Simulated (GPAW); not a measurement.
# Li K ELNES/XANES of Li on a B site (antisite) in LiB from DFT, part 2 of 3

Aim: near-edge spectra at the defect, next to it and farther off in Li on a B site (antisite) in LiB.

GPAW 26.7.0; X-ray absorption from dipole matrix elements to empty bands, plane-wave PAW LDA.

So far. Step 3 (Ground state of the crystal): The mesh shows no gap, so the system is treated as a metal and the core electron is put at the Fermi level (neutral cell).

### Step 5. Spectrum with XCH, Li atom 1

The holes are 6.9 Å apart. In GPAW the data set carries the hole's charge, so charge=0 means a charged cell and charge=-1 a neutral one. The excited electron is kept in the cell, where it fills the lowest empty states and screens the hole. After the field has converged, empty bands are computed with the density fixed and the dipole matrix elements are summed.

The absorber has 2 B at 1.85 Å (linear; the defect atom itself).

Input file xas.py:

```python
import numpy as np
from ase import Atoms
from ase.parallel import parprint, paropen
from gpaw import GPAW, PW, FermiDirac, Mixer, MixerDif, setup_paths
from gpaw.test import gen
setup_paths.insert(0, '.')
gen('Li', name='fch1s', xcname='LDA', corehole=(1, 0, 1), write_xml=True)
from gpaw.mpi import world
world.barrier()

atoms = Atoms('LiB11Li12',
    cell=[[0, -6.94501075, 0],
     [6.01455574, -3.47250537, 0],
     [-2.00485191, 3.47250537, 6.19076044]],
    scaled_positions=[[0.125, 0.125, 0.375],
     [0.4648552, 0.4648552, 0.3945656],
     [0.3040137, 0.3040136, 0.9120409],
     [0.7851448, 0.7851448, 0.3554344],
     [0.625, 0.625, 0.875],
     [0.9459863, 0.9459863, 0.8379591],
     [0.0256074, 0.0256074, 0.076822],
     [0.3853169, 0.3853169, 0.1559507],
     [0.2243926, 0.2243926, 0.673178],
     [0.704786, 0.704786, 0.1143579],
     [0.545214, 0.545214, 0.6356421],
     [0.8646831, 0.8646831, 0.5940493],
     [0.7721126, 0.4778874, 0.375],
     [0.125, 0.7721126, 0.375],
     [0.9610146, 0.625, 0.875],
     [0.4778874, 0.125, 0.375],
     [0.2889854, 0.9610146, 0.875],
     [0.625, 0.2889854, 0.875],
     [0.7031972, 0.0355489, 0.1102856],
     [0.035549, 0.3715395, 0.1102856],
     [0.8784605, 0.214451, 0.6397144],
     [0.3715395, 0.7031972, 0.1102856],
     [0.2144511, 0.5468028, 0.6397144],
     [0.5468028, 0.8784605, 0.6397144]],
    pbc=True)
atoms.calc = calc = GPAW(legacy_gpaw=True, mode=PW(450, force_complex_dtype=True), xc='LDA', setups={0: 'fch1s'},
    kpts={'size': (3, 3, 3), 'gamma': True}, occupations=FermiDirac(0.1),
    charge=-1, mixer=Mixer(0.1, 5, 50), maxiter=150,
    convergence={'density': 0.0001, 'eigenstates': 1e-6}, txt='scf.txt')
energy = atoms.get_potential_energy() + calc.get_reference_energy()
ef = calc.get_fermi_level()
out = dict(energy=energy, fermi=ef, forces=atoms.get_forces().tolist())
parprint(f'all-electron energy {energy:.4f} eV, Fermi level {ef:.4f} eV')
ev = np.array([[calc.get_eigenvalues(k, s) for k in range(len(calc.get_ibz_k_points()))] for s in range(calc.get_number_of_spins())])
out['homo'], out['lumo'], out['counts'] = ev[ev < ef].max(), ev[ev > ef].min(), sorted(set((ev < ef).sum((0, 2)).tolist()))
out['filled'] = (ev[:, 0] < ef).sum(1).tolist()

from ase.units import Ha
from gpaw.xas import dipole_matrix_elements
nb = int(calc.get_number_of_electrons() / 2) + 122
top, nb = nb, nb + 8 + nb // 12
nscf = calc.fixed_density(kpts={'size': (4, 4, 4), 'gamma': True}, nbands=nb,
    convergence={'bands': top, 'eigenstates': 5e-3}, maxiter=60, txt='nscf.txt')
cell = atoms.cell.array
ops = [cell.T @ U.T @ np.linalg.inv(cell.T) for U in nscf.wfs.kd.symmetry.op_scc]
E = np.arange(-6, 28, 0.1)
fwhm = np.interp(E, [4, 25], [0.9, 3.5])
Y, X, zero, highest = 0, 0, 1e9, 1e9
for spin in range(nscf.get_number_of_spins()):
    wfs = nscf.wfs
    mine = wfs.bd.get_slice()  # this rank's bands
    A = dipole_matrix_elements(wfs.setups[0])
    eps = np.zeros((wfs.kd.nibzkpts, nb))
    d = np.zeros((3, A.shape[1], wfs.kd.nibzkpts, nb), complex)
    for kpt in wfs.kpt_u:
        if kpt.s == spin and 0 in kpt.P_ani:
            eps[kpt.k, mine] = kpt.eps_n * Ha
            d[:, :, kpt.k, mine] = (kpt.weight * wfs.nspins / 2) ** 0.5 * np.inner(A, kpt.P_ani[0])
    world.sum(eps)
    world.sum(d)
    T = np.einsum('amkn,bmkn->abkn', d, d.conj()).real
    T = sum(np.einsum('ai,ijkn,bj->abkn', R, T, R) for R in ops) / len(ops)
    empty = eps > ef
    zero, highest = min(zero, eps[empty].min()), min(highest, eps[:, top - 1].min())
    lines = [(eps, T, empty)] if spin == 0 else lines + [(eps, T, empty)]
for eps, T, empty in lines:
    f = np.einsum('aakn->akn', T).reshape(3, -1)
    x = eps.ravel() - zero
    w = np.interp(x, E, fwhm) / 2.35482
    g = np.exp(-0.5 * ((E[:, None] - x) / w) ** 2) / (w * (2 * np.pi) ** 0.5)
    Y = Y + (f * empty.ravel()) @ g.T
    X = X + (f * ~empty.ravel()) @ g.T
out.update(E=E.round(2).tolist(), xas=Y.tolist(), xes=X.tolist(), zero=zero, valid=highest - zero, nk=len(eps), nb=nb)
for i in range(0, len(E), 10):
    parprint(f'{E[i]:7.2f}', *(f'{v:10.3e}' for v in Y[:, i]))
import json
with paropen('out.json', 'w') as f:
    json.dump(out, f)
```

Run with:

```bash
> OMP_NUM_THREADS=1 mpirun -n 4 gpaw python xas.py
```

Numbers of over 12 decimals in the logs are rounded to 6 here.

Log:

```text
Input parameters:
  charge: -1
  convergence: {density: 0.0001,
                eigenstates: 1e-06}
  kpts: {gamma: True,
         size: (3, 3, 3)}
  maxiter: 150
  mixer: {backend: pulay,
          beta: 0.1,
          method: separate,
          nmaxold: 5,
          weight: 50}
  mode: {ecut: 450.000000,
         force_complex_dtype: True,
         name: pw}
  occupations: {fixmagmom: False,
                name: fermi-dirac,
                width: 0.1}
  setups: {0: fch1s}

Initialize ...

[... PAW data sets ...]

Reference energy: -9816.282871  # eV

Spin-paired calculation

[... convergence settings ...]
Symmetries present (total): 1
  [... symmetry matrices ...]

27 k-points: 3 x 3 x 3 Monkhorst-Pack grid
14 k-points in the irreducible part of the Brillouin zone
       k-points in crystal coordinates                weights
   0:     0.00000000    0.00000000    0.00000000          1/27
   1:     0.00000000    0.00000000    0.33333333          2/27
   2:     0.00000000    0.33333333   -0.33333333          2/27
   3:     0.00000000    0.33333333    0.00000000          2/27
   4:     0.00000000    0.33333333    0.33333333          2/27
   5:     0.33333333   -0.33333333   -0.33333333          2/27
   6:     0.33333333   -0.33333333    0.00000000          2/27
   7:     0.33333333   -0.33333333    0.33333333          2/27
   8:     0.33333333    0.00000000   -0.33333333          2/27
   9:     0.33333333    0.00000000    0.00000000          2/27
          ...
  13:     0.33333333    0.33333333    0.33333333          2/27

Wave functions: Plane wave expansion
  Cutoff energy: 450.000 eV
  Number of coefficients (min, max): 5584, 5618
  Pulay-stress correction: 0.000000 eV/Ang^3 (de/decut=0.000000)
  Using FFTW library
  Wavefunction extrapolation:
    Improved wavefunction reuse through dual PAW basis

Occupation numbers: Fermi-Dirac:
  width: 0.1000  # eV

Eigensolver
   Davidson(niter=2)

Densities:
  Coarse grid: 35*35*40 grid
  Fine grid: 70*70*80 grid
  Total Charge: 0.000000

Density mixing:
  Method: separate
  Backend: pulay
  Linear mixing parameter: 0.1
  old densities: 5
  Width of damping distribution: 1.1
  Damping of long wavelength oscillations: 50

[... Hamiltonian set-up ...]
Number of atoms: 24
Number of atomic orbitals: 96
Number of bands in calculation: 33
Number of valence electrons: 47
Bands to converge: occupied

... initialized

Initializing position-dependent things.

Density initialized from atomic densities
Creating initial wave functions:
  33 bands from LCAO basis set

            B
          LiB       Li
              B Li

            LLi
         Lii     B Lii
            B B LB
             Li
              B  B
         Li        Li
                 B

Atomic positions and initial magnetic moments

Positions:
   0 Li     0.000000   -0.000000    2.321535    ( 0.0000,  0.0000,  0.0000)
   1 B      2.004852   -3.472505    2.442661    ( 0.0000,  0.0000,  0.0000)
   2 B     -0.000000   -0.000000    5.646227    ( 0.0000,  0.0000,  0.0000)
   3 B      4.009704   -6.945011    2.200409    ( 0.0000,  0.0000,  0.0000)
   4 B      2.004852   -3.472505    5.416915    ( 0.0000,  0.0000,  0.0000)
   5 B      4.009703   -6.945010    5.187604    ( 0.0000,  0.0000,  0.0000)
   6 B      0.000000   -0.000001    0.475587    ( 0.0000,  0.0000,  0.0000)
[...]
21 Li     4.008312   -4.639235    0.682752    ( 0.0000,  0.0000,  0.0000)
  22 Li     2.006243   -1.166729    3.960319    ( 0.0000,  0.0000,  0.0000)
  23 Li     4.001017   -4.626598    3.960319    ( 0.0000,  0.0000,  0.0000)

Unit cell:
           periodic     x           y           z      points  spacing
  1. axis:    yes    0.000000   -6.945011    0.000000    35     0.1635
  2. axis:    yes    6.014556   -3.472505    0.000000    35     0.1635
  3. axis:    yes   -2.004852    3.472505    6.190760    40     0.1548

  Lengths:   6.945011   6.945011   7.375855
  Angles:  118.085823 118.085823  60.000000

Effective grid spacing dv^(1/3) = 0.1741

iter:   1  -133.246013
iter:   2  -128.152839   -1.03  -0.59
iter:   3  -122.043454   -0.69  -0.69
iter:   4  -121.368646   -1.34  -1.08
iter:   5  -121.367814   -2.28  -1.37
iter:   6  -121.429837   -2.18  -1.44
iter:   7  -121.380346   -2.16  -1.65
iter:   8  -121.365591   -3.20  -2.02
iter:   9  -121.362450c  -4.10  -2.24
iter:  10  -121.361643c  -3.99  -2.53
iter:  11  -121.361620c  -4.97  -2.84
iter:  12  -121.361595c  -5.77  -3.01
iter:  13  -121.361573c  -6.13c -3.16
iter:  14  -121.361533c  -6.31c -3.32
iter:  15  -121.361530c  -6.46c -3.59
iter:  16  -121.361528c  -7.39c -3.75
iter:  17  -121.361534c  -7.16c -3.81
iter:  18  -121.361533c  -8.04c -4.29c

Converged after 18 iterations.

Dipole moment: (0.782855, -1.355943, -1.781718) |e|*Ang

Energy contributions relative to reference atoms: (reference = -9816.282871)

Kinetic:       +150.842193
Potential:     -129.268836
External:        +0.000000
XC:            -142.720467
Entropy (-ST):   -0.098561
Local:           -0.165143
SIC:             +0.000000
--------------------------
Free energy:   -121.410814
Extrapolated:  -121.361533

Showing only first 2 kpts
 Kpt  Band  Eigenvalues  Occupancy
  0    21      1.47397    2.00000
  0    22      4.65434    0.00000
  0    23      4.65434    0.00000
  0    24      4.79527    0.00000

  1    21      1.86143    1.99999
  1    22      2.74504    1.95505
  1    23      3.05842    1.30893
[...]
Fermi level: 3.12230

No gap
No difference between direct/indirect transitions

Forces in eV/Ang:
  0 Li   -0.00000   -0.00000   -0.00000
  1 B    -0.00000    0.00000    0.27172
  2 B     0.00000    0.00000    0.50921
  3 B     0.00000   -0.00000   -0.27172
  4 B     0.00000   -0.00000    0.00000
  5 B     0.00000   -0.00000   -0.50921
  6 B    -0.00000    0.00000    2.35071
[...]
21 Li    0.05288    0.05739    0.13189
 22 Li   -0.05288    0.05739   -0.13188
 23 Li    0.07614    0.01710   -0.13189
Scalar-relativistic atomic LDA calculation for Li (Lithium, Z=3)
Core hole in 1s state (1s occupation: 1.0)
300 radial gridpoints.
|------------------------------------------------|
|------------------------------------------------|
[... the atom generator's iteration count ...]

Energy contributions:
-------------------------
Kinetic:       +4.802428
XC:            -0.868730
Potential:     -8.792701
-------------------------
Total:         -4.859003

state      eigenvalue         ekin         rmax
-----------------------------------------------
1s^1.0 :    -3.111117     4.172383        0.342
2s^1.0 :    -0.451969     0.630045        2.146
2p^0.0 :    -0.373048     0.566752        1.896
-----------------------------------------------
(units: Bohr and Hartree)

Generating PAW setup
Kinetic energy of the core from tauc = 4.172937
Cutoffs:
rc(s)=2.000
rc(p)=2.000
rc(d)=2.000
rc(vbar)=1.800
rc(comp)=2.000
rc(nct)=2.000

Kinetic energy of the core states: 4.172383
Charge: 1.0
Core electrons: 1.0
Valence electrons: 1.0
Pseudo-core charge: 0.040575
Shape function alpha=2.500
Pseudo-electron charge 1.068451
state    eigenvalue         norm
--------------------------------
2s(1) :    -0.451969     1.027876
*s    :     0.548031
2p(0) :    -0.373048     0.945113
*p    :     0.626952
*d    :     0.000000
--------------------------------

Diagonalizing with gridspacing h=0.050

state   all-electron     PAW
-------------------------------
2s:      -0.451969    -0.451984
2p:      -0.373048    -0.373160
*d:                   -0.093511
*f:                   -0.020693
-------------------------------
all-electron energy -9937.6444 eV, Fermi level 3.1223 eV
[...]
25.00  1.626e-03  1.626e-03  2.578e-03
  26.00  1.473e-03  1.473e-03  2.482e-03
  27.00  1.418e-03  1.418e-03  2.251e-03
```

It took 3.2 min on 4 MPI ranks of Intel Xeon Platinum 8259CL at 2.50GHz (Skylake/Cascade Lake), shared host; peak memory 0.59 GiB.

The Li K spectrum, Li atom 1, excited-electron core hole (neutral cell) (energy from the lowest empty level; intensity scaled to a mean of 1 over the first 20 eV):

| E (eV) | isotropic | ε ∥ x | ε ∥ z |
| --- | --- | --- | --- |
| -2.0 | 0.00 | 0.00 | 0.00 |
| -1.5 | 0.00 | 0.00 | 0.00 |
| -1.0 | 0.00 | 0.01 | 0.00 |
| -0.5 | 0.09 | 0.13 | 0.00 |
| 0.0 | 0.44 | 0.65 | 0.02 |
| 0.5 | 0.79 | 1.16 | 0.03 |
| 1.0 | 0.81 | 1.20 | 0.05 |
| 1.5 | 0.78 | 1.13 | 0.07 |
| 2.0 | 0.71 | 1.03 | 0.07 |
| 2.5 | 0.52 | 0.75 | 0.05 |
| 3.0 | 0.48 | 0.67 | 0.09 |
| 3.5 | 0.49 | 0.66 | 0.15 |
| 4.0 | 0.53 | 0.66 | 0.27 |
| 4.5 | 0.60 | 0.68 | 0.43 |
| 5.0 | 0.73 | 0.80 | 0.57 |
| 5.5 | 0.90 | 1.04 | 0.60 |
| 6.0 | 0.90 | 1.10 | 0.50 |
| 6.5 | 0.87 | 1.13 | 0.37 |
| 7.0 | 1.00 | 1.35 | 0.29 |
| 7.5 | 1.16 | 1.56 | 0.35 |
| 8.0 | 1.19 | 1.49 | 0.60 |
| 8.5 | 1.20 | 1.33 | 0.94 |
| 9.0 | 1.31 | 1.35 | 1.21 |
| 9.5 | 1.47 | 1.54 | 1.32 |
| 10.0 | 1.47 | 1.59 | 1.23 |
| 10.5 | 1.29 | 1.41 | 1.04 |
| 11.0 | 1.10 | 1.20 | 0.92 |
| 11.5 | 1.10 | 1.19 | 0.93 |
| 12.0 | 1.28 | 1.40 | 1.04 |
| 12.5 | 1.53 | 1.68 | 1.23 |
| 13.0 | 1.71 | 1.84 | 1.45 |
| 13.5 | 1.72 | 1.81 | 1.55 |
| 14.0 | 1.58 | 1.63 | 1.47 |
| 14.5 | 1.36 | 1.39 | 1.29 |
| 15.0 | 1.14 | 1.14 | 1.15 |
| 15.5 | 0.98 | 0.90 | 1.13 |
| 16.0 | 0.87 | 0.71 | 1.21 |
| 16.5 | 0.82 | 0.57 | 1.32 |
| 17.0 | 0.80 | 0.49 | 1.40 |
| 17.5 | 0.79 | 0.48 | 1.42 |
| 18.0 | 0.80 | 0.51 | 1.38 |
| 18.5 | 0.81 | 0.58 | 1.29 |
| 19.0 | 0.83 | 0.66 | 1.18 |
| 19.5 | 0.85 | 0.74 | 1.07 |
| 20.0 | 0.87 | 0.81 | 0.97 |
| 20.5 | 0.88 | 0.87 | 0.92 |
| 21.0 | 0.90 | 0.90 | 0.90 |
| 21.5 | 0.91 | 0.92 | 0.91 |
| 22.0 | 0.93 | 0.92 | 0.94 |
| 22.5 | 0.93 | 0.91 | 0.98 |
| 23.0 | 0.93 | 0.89 | 1.01 |
| 23.5 | 0.91 | 0.84 | 1.04 |
| 24.0 | 0.88 | 0.79 | 1.06 |
| 24.5 | 0.84 | 0.73 | 1.07 |
| 25.0 | 0.81 | 0.68 | 1.07 |

Main maxima below 24 eV (height): 0.8 eV (0.83), 5.7 eV (0.92), 9.8 eV (1.50), 13.3 eV (1.74) and 22.6 eV (0.93). A K edge sees empty p states on the absorber.

The total-energy difference is 54.47 eV. One term is added: -3.34 eV, since the hole is spin-paired here and a spin-polarised one costs that much less in the free atom (computed apart). The photon energy is then 51.13 eV. The tabulated edge of the element is 54.7 eV. The functional leaves an error in such absolute values: in the free atom LDA prices this hole 1.0 eV below PBE (computed apart), and PBE is itself good to a few eV.

### Step 6. Reference energy of the cell

The absorbing element, whose data set is made anew, changes for the next run, so it gets a reference energy of its own.

Input file scf.py:

```python
import numpy as np
from ase import Atoms
from ase.parallel import parprint, paropen
from gpaw import GPAW, PW, FermiDirac, Mixer, MixerDif, setup_paths
from gpaw.test import gen
setup_paths.insert(0, '.')
gen('B', name='nch1s', xcname='LDA', corehole=(1, 0, 0), write_xml=True)
from gpaw.mpi import world
world.barrier()

atoms = Atoms('LiB11Li12',
    cell=[[0, -6.94501075, 0],
     [6.01455574, -3.47250537, 0],
     [-2.00485191, 3.47250537, 6.19076044]],
    scaled_positions=[[0.125, 0.125, 0.375],
     [0.4648552, 0.4648552, 0.3945656],
     [0.3040137, 0.3040136, 0.9120409],
     [0.7851448, 0.7851448, 0.3554344],
     [0.625, 0.625, 0.875],
     [0.9459863, 0.9459863, 0.8379591],
     [0.0256074, 0.0256074, 0.076822],
     [0.3853169, 0.3853169, 0.1559507],
     [0.2243926, 0.2243926, 0.673178],
     [0.704786, 0.704786, 0.1143579],
     [0.545214, 0.545214, 0.6356421],
     [0.8646831, 0.8646831, 0.5940493],
     [0.7721126, 0.4778874, 0.375],
     [0.125, 0.7721126, 0.375],
     [0.9610146, 0.625, 0.875],
     [0.4778874, 0.125, 0.375],
     [0.2889854, 0.9610146, 0.875],
     [0.625, 0.2889854, 0.875],
     [0.7031972, 0.0355489, 0.1102856],
     [0.035549, 0.3715395, 0.1102856],
     [0.8784605, 0.214451, 0.6397144],
     [0.3715395, 0.7031972, 0.1102856],
     [0.2144511, 0.5468028, 0.6397144],
     [0.5468028, 0.8784605, 0.6397144]],
    pbc=True)
atoms.calc = calc = GPAW(legacy_gpaw=True, mode=PW(450, force_complex_dtype=True), xc='LDA', setups={6: 'nch1s'},
    kpts={'size': (3, 3, 3), 'gamma': True}, occupations=FermiDirac(0.1),
    charge=0, mixer=Mixer(0.1, 5, 50), maxiter=150,
    convergence={'density': 0.0001, 'eigenstates': 1e-6}, txt='scf.txt')
energy = atoms.get_potential_energy() + calc.get_reference_energy()
ef = calc.get_fermi_level()
out = dict(energy=energy, fermi=ef, forces=atoms.get_forces().tolist())
parprint(f'all-electron energy {energy:.4f} eV, Fermi level {ef:.4f} eV')
ev = np.array([[calc.get_eigenvalues(k, s) for k in range(len(calc.get_ibz_k_points()))] for s in range(calc.get_number_of_spins())])
out['homo'], out['lumo'], out['counts'] = ev[ev < ef].max(), ev[ev > ef].min(), sorted(set((ev < ef).sum((0, 2)).tolist()))
out['filled'] = (ev[:, 0] < ef).sum(1).tolist()
import json
with paropen('out.json', 'w') as f:
    json.dump(out, f)
```

Run with:

```bash
> OMP_NUM_THREADS=1 mpirun -n 4 gpaw python scf.py
```

Log:

```text
Input parameters:
  convergence: {density: 0.0001,
                eigenstates: 1e-06}
  kpts: {gamma: True,
         size: (3, 3, 3)}
  maxiter: 150
  mixer: {backend: pulay,
          beta: 0.1,
          method: separate,
          nmaxold: 5,
          weight: 50}
  mode: {ecut: 450.000000,
         force_complex_dtype: True,
         name: pw}
  occupations: {fixmagmom: False,
                name: fermi-dirac,
[...]
--------------------------------
2s(2) :    -0.344821     1.005361
*s    :     0.655179
2p(1) :    -0.136481     0.982498
*p    :     0.863519
*d    :     0.000000
--------------------------------

Diagonalizing with gridspacing h=0.050

state   all-electron     PAW
-------------------------------
2s:      -0.344821    -0.345234
2p:      -0.136481    -0.136840
*d:                    0.041809
*f:                    0.072211
-------------------------------
all-electron energy -9992.0763 eV, Fermi level 2.9746 eV
[key lines of the parts left out:]
Converged after 18 iterations.
Dipole moment: (1.689390, -2.926108, -1.898556) |e|*Ang
Free energy:   -108.434457
Fermi level: 2.97459
```

Elapsed: 42 s, on 4 MPI ranks; peak memory 0.34 GiB.

Reference energy: -9992.076 eV with the cores included.

(Part 2 of 3 ends here.)

[Banner, clock and machine lines of the logs are left out without a mark of their own.]

[Logs are printed without paths, hosts, clocks, repeated set-up lines and the standing remarks that a program may print on its own settings, such as how far it seeks lower states.]

[Hosts, paths, dates, database ids (printed as entryN), source tags and the programs' standing remarks are cut or masked in the printed files.]

[Lists of maxima count a maximum above −3 eV only where it reaches 4 % of the highest in the window and stands out from its surroundings by 2 % of it (1.5 % where it reaches 55 %); shoulders and weaker maxima are passed over, and of the rest the first, up to two pre-edge ones and the few strongest are named.]
